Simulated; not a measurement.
**LuTlTeSe (R3m): refractive index against wavelength**

The refractive index of LuTlTeSe (R3m) along x below the direct gap (1.68 eV on the mesh) is read from one computed spectrum, n = √(Re ε). x, y and z are the Cartesian axes of the input cell.

The structure is trigonal, space group R3m (No. 160). The conventional cell has a = 4.251 Å, b = 4.251 Å, c = 24.042 Å, α = 90.00°, β = 90.00°, γ = 120.00°. Tl on site a is surrounded by 3 Se at 3.41 Å and 3 Te at 3.42 Å. Lu on site a is surrounded by 3 Se at 2.85 Å and 3 Te at 3.05 Å. Around Te on site a lie 3 Lu at 3.05 Å and 3 Tl at 3.42 Å. Around Se on site a lie 3 Lu at 2.85 Å.

Method: PBE, independent particles, k-mesh 10×10×10 with interpolation inside its cells, Gaussian parameter 0.15 eV.

Launch of the response step: `dft run input.yaml --threads 4 --pin off --max-ram 8192MiB --backend cpu --events-out ev --progress --plain --runs-dir out`. The run took 2.3 min, on 4 threads of Arm Neoverse V2, on a shared host.

| wavelength (nm) | photon energy E (eV) | n |
| --- | --- | --- |
| 3000 | 0.413 | 3.1373 |
| 2000 | 0.620 | 3.1594 |
| 1550 | 0.800 | 3.1868 |
| 1310 | 0.946 | 3.2158 |
| 1064 | 1.165 | ? |

In the single-oscillator model n² − 1 = E₀E_d/(E₀² − E²), so 1/(n² − 1) = E₀/E_d − E²/(E₀E_d) is linear in E².

Working, on the rows shown:

| x = E² (eV²) | y = 1/(n² − 1) |
| --- | --- |
| 0.170801 | 0.113088 |
| 0.384302 | 0.111336 |
| 0.639837 | 0.109222 |
| 0.895757 | 0.107051 |

Means: x̄ = 0.52267, ȳ = 0.11017. Σ(x − x̄)(y − ȳ) = -0.002463, Σ(x − x̄)² = 0.2959. Slope = -0.002463 / 0.2959 = -0.008325; intercept = ȳ − slope · x̄ = 0.11453. Turned back into n, the line misses the rows shown by at most 0.0003.

Predict the last column of the withheld row from the fit.

At x = 1.3578 the line gives y = 0.10322, that is 3.2692. The run gave 3.2718, so the extrapolation is off by 0.0026, 1.9 % of the range in the table.

Refitted with all rows, the slope is -0.008464 and the intercept 0.11459. These give E₀ = √(intercept/−slope) = 3.68 eV and E_d = E₀/intercept = 32.1 eV; E₀ is 2.2 times the direct gap. The electronic limit at long wavelengths, without lattice vibrations, is n = √(1 + 1/intercept) = 3.119. The structure is a model and need not exist. Excitons are left out and so are local fields. Spin-orbit coupling is left out.
